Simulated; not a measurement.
# Collinear magnetic orders of Gd in P-3m1, not its usual structure, part 2 of 2

Aim: find out whether Gd in P-3m1, not its usual structure carries moments, and which collinear order costs least.

Plane-wave spin-polarised DFT; first run at PBEsol with U = 6 eV on Gd f; each input names its own settings.

So far, largest site moment (μB): step 2 (order 1, typed as ferro ++++) 7.52; step 3 (order 2, typed as antiferro ++−−) 7.39; step 4 (order 3, typed as antiferro q=(0,1/2,0) +−+−+−+−) 7.41; step 5 (order 4, typed as antiferro q=(0,1/2,0) +−+−−++−) 7.39.

This is not the structure that Gd takes at ambient pressure and room temperature; it is a model or a phase of other conditions.

In doubt: warnings of the run leave room for a lower electronic state (step 7), so energies may not be the lowest and differences between runs may mislead.

## 6. Start 5: antiferro q=(0,1/2,1/2) +−+−−++−

Level of this step: PBEsol with U = 6 eV on Gd f; plane-wave spin-polarised DFT, collinear, default PAW files, self-consistent single point.

This order needs a doubled cell of 8 atoms.

This run holds the same structure in another cell (c 11.780 → 12.334 Å, α 90.0 → 72.8°, β 90.0 → 98.5°).

Contents of input.yaml:

```yaml
crystal:
  lattice:
    - [3.6555206459, 0.0, 0.0]
    - [-3.655520646, 6.3315474868, 0.0]
    - [-1.827760323, 3.1657737434, 11.77960696]
  atoms:
    - { symbol: Gd, position: [0.0, 0.0, 0.0], spin: 7.0 }
    - { symbol: Gd, position: [0.0, 0.5, 0.0], spin: -7.0 }
    - { symbol: Gd, position: [0.0, 0.75, 0.5], spin: 7.0 }
    - { symbol: Gd, position: [0.0, 0.25, 0.5], spin: -7.0 }
    - { symbol: Gd, position: [0.33333333, 0.209291595, 0.24808348], spin: -7.0 }
    - { symbol: Gd, position: [0.33333333, 0.709291595, 0.24808348], spin: 7.0 }
    - { symbol: Gd, position: [0.66666667, 0.790708405, 0.75191652], spin: 7.0 }
    - { symbol: Gd, position: [0.66666667, 0.290708405, 0.75191652], spin: -7.0 }
magnetization:
  spin_polarized: true
kpoints:
  mp_grid: { grid: [7, 7, 7] }
hamiltonian:
  xc: pbesol
  hubbard:
    sites: [{ species: Gd, l: f, u_eff: 6.0 }]
    projectors: ortho-atomic
scf:
  occupations: { method: fermi_dirac, width: 0.05 }
checkpoint:
  write: ground.run
  compress: false
  write_wavefunctions: false
  write_every: 100000
```

The run is started by

```sh
$ dft run input.yaml --threads 4 --pin off --max-ram 8192MiB --backend cpu --events-out ev --progress --plain --runs-dir out
```

Numbers of over 12 decimals in the logs are rounded to 6 here.

What it wrote:

```text
Engine: dft, x86_64-unknown-linux-gnu
Pseudopotentials: kind: paw
Pseudopotential: Gd, paw, valence charge 18, recommended cutoff 420 eV (normal), Gd.paw
Functional definition: PBEsol
  exchange = pbesol_x
  correlation = pbesol_c
Crystal: 8 atoms, lattice volume = 272.640 Å³
Basis set: ecut = 420 eV, 5319 PW (Γ)
Bands: 120, of which v1, the nominal top of the filled ones, is band 72 counted from 1 (71 counted from 0)
Symmetry: 2 space group operations
Space group: Cm (ITA 8), of the structure as read, at distance tolerance 6.5e-5 Å
[...]
Mixer restart at iter 7: flushing history
SCF iter   8: F=—  HF=-73822.481439 eV  |F-HF|=—  |Δ(HF+E_count)|=         —  Δρ=5.01e-6 (↑5.01e-6 ↓5.01e-6)  dr2=3.75e-7  dr2_m=2.49e-8  M=-0.000 μB ∫|m|=60.292 μB  β_m=0.86  ethr=1.53e-10  ⟨swp⟩=3.0  Hψ=40133  notcnv=0  defer=2
Mixer restart at iter 8: flushing history
SCF iter   9: F=—  HF=-73822.481439 eV  |F-HF|=—  |Δ(HF+E_count)|=   3.04e-8  Δρ=3.67e-6 (↑3.67e-6 ↓3.67e-6)  dr2=1.67e-7  dr2_m=1.52e-8  M=0.000 μB ∫|m|=60.292 μB  β_m=0.67  ethr=1.53e-10  ⟨swp⟩=2.8  Hψ=38759  notcnv=0  defer=2
Error: SIGTERM received: cancelled by the caller after 9 completed SCF iterations
```

It took 5 min on 4 threads of Intel Xeon 6975P-C (Granite Rapids), shared host; peak memory 6.1 GiB.

The run was cut off at its time limit.

The program's message: “Error: SIGTERM received: cancelled by the caller after 9 completed SCF iterations”

## 7. Order 6, typed as antiferro +−+−

A self-consistent run from these starting moments shows which magnetic state they lead to.

input.yaml, the sections that differ from step 6:

```yaml
crystal:
  lattice:
    - [3.6555206459, 0.0, 0.0]
    - [-1.827760323, 3.1657737434, 0.0]
    - [0.0, 0.0, 11.77960696]
  atoms:
    - { symbol: Gd, position: [0.0, 0.0, 0.0], spin: 7.0 }
    - { symbol: Gd, position: [0.0, 0.0, 0.5], spin: -7.0 }
    - { symbol: Gd, position: [0.33333333, 0.66666667, 0.24808348], spin: 7.0 }
    - { symbol: Gd, position: [0.66666667, 0.33333333, 0.75191652], spin: -7.0 }
kpoints:
  mp_grid: { grid: [8, 8, 2] }
# magnetization, hamiltonian, scf, checkpoint: as in step 6
```

What it wrote:

```text
[...]
Crystal: 4 atoms, lattice volume = 136.320 Å³
Basis set: ecut = 420 eV, 2631 PW (Γ)
Bands: 60, of which v1, the nominal top of the filled ones, is band 36 counted from 1 (35 counted from 0)
Symmetry: 6 space group operations
[...]
k-points: 20 of 128 (time reversal used)
[...]
Absolute magnetization: 30.6515 μB (∫|ρ↑−ρ↓|, with the PAW one-centre terms)
[...]
Per-site moments (μB) at R_I (Å): [(7.369236, 1.486962), (-7.392366, 1.502101), (7.451262, 1.486962), (-7.456224, 1.486962)]
Free energy (F): -36911.282770 eV
[...]
Internal energy: -36911.235915 eV  (E = F + TS)
E sigma→0 (E₀):  -36911.259343 eV
Entropy (-TS):   -0.046855 eV (-11.714 meV/atom)
Fermi energy:    11.777902 eV
[...]
Occupation matrices written to <dir>
[key lines of the parts left out:]
SCF converged after 15 iterations (7 of them in the search for the orbital order of the open f shells)
Magnetization: -0.0379 μB (35.9811 up, 36.0189 down)
```

The job ended after 14 s (4 threads; peak memory 0.72 GiB; 48 s of CPU time).

The run ends antiferromagnetic, with moments up to 7.46 μB, 9.80 meV an atom below the first run in free energy.

## 8. Energies of the orders

Lowest of the starts tried; no proof of the ground state. Ranking, by row:

```
                   typed order        final state  order kept  energy over the lowest (meV an atom)  energy (meV a magnetic atom)  largest moment (μB)  net moment (μB a cell)  atoms
                antiferro +-+-  antiferromagnetic         yes                                     0                             0                7.456                  -0.038      4
antiferro q=(0,1/2,0) +-+--++-  antiferromagnetic         yes                                 7.155                         7.155                7.386                       0      8
antiferro q=(0,1/2,0) +-+-+-+-  antiferromagnetic         yes                                 8.018                         8.018                7.414                       0      8
                    ferro ++++      ferromagnetic         yes                                 9.801                         9.801                7.523                   31.33      4
                antiferro ++--  antiferromagnetic         yes                                 10.81                         10.81                7.393                   0.131      4
```

## 9. Do the couplings give these energies?

Couplings from a run on the lowest state (constrained moments), the nearest shells, then any above a tenth of the largest J:

```
 pair  distance (Å)  mean J (meV)  range within the shell (meV)
Gd–Gd          3.60          1.53                           3.5
Gd–Gd          3.64          1.34                           3.2
Gd–Gd          3.66          1.78                          0.46
Gd–Gd          5.13        -0.873                          0.54
Gd–Gd          5.16        -0.810                          0.43
Gd–Gd          5.89         -1.22                         0.090
Gd–Gd          6.21         -1.19                             0
Gd–Gd          6.30        -0.669                          0.72
Gd–Gd          6.32        -0.507                          0.30
Gd–Gd          6.33        -0.518                          0.92
Gd–Gd          7.21         -1.45                             0
Gd–Gd          7.28         -1.26                             0
Gd–Gd          7.31        -0.102                           1.2
```

With E = −Σ J e·e over ordered pairs, summed pair by pair out to 9.39 Å, the orders cost (meV a magnetic atom):

```
                   typed order  self-consistent  from the couplings
                antiferro +-+-              0.0                 0.0
antiferro q=(0,1/2,0) +-+--++-              7.2                 2.7
antiferro q=(0,1/2,0) +-+-+-+-              8.0                 3.4
                    ferro ++++              9.8                 2.6
                antiferro ++--             10.8                 3.6
```

## 10. Outcome

```yaml
lowest_state_found: antiferromagnetic (typed antiferro +−+−)
largest_site_moment_in_that_state: 7.46 μB
net_moment_a_cell_in_that_state: -0.04 μB
next_state: antiferromagnetic, 7.16 meV a magnetic atom higher
```

What this shows: Of the runs that finished, the antiferromagnetic state from the start «antiferro +−+−» lies lowest, with moments up to 7.46 μB, 7.2 meV a magnetic atom below the next, another antiferromagnetic state. The moments on Gd change by no more than 3 % between the orders, so they keep their size. A coupling run on the lowest state with moments reads a negative rotation (-96 meV a cell at q = (0.00, 0.00, -0.50) of its cell, a point of a coarse mesh), so another order, collinear or not, may lie lower; for orders in the ranking the self-consistent energies outweigh this reading. The couplings rank the orders otherwise than the self-consistent runs; why was not tested. Not in the ranking, since the run did not finish: «antiferro q=(0,1/2,1/2) +−+−−++−».

What this leaves open: Only free energies at a smearing of 0.05 eV are compared; with states at the Fermi level the differences shift at zero width. Only 5 distinct end states were reached, which is no proof of the ground state: further patterns and wavevectors are not in the ranking. The cell is a computed entry of a database, at its computed volume; whether it is the phase that this substance takes at low temperature was not checked, so the results belong to this structure alone. The 4f shell is half filled, so it carries no orbital moment to first order.

[Logs and program files are shortened in this print: banners, set-up blocks, solver, clock and traceback lines can be left out without a mark of their own.]

[Logs are printed without paths, hosts, clocks, repeated set-up lines and the standing remarks that a program may print on its own settings, such as how far it seeks lower states.]

[Hosts, paths, dates, database ids (printed as entryN), source tags and the programs' standing remarks are cut or masked in the printed files.]

[Where a cell is said to come from a database of computed structures, the database is the Materials Project.]
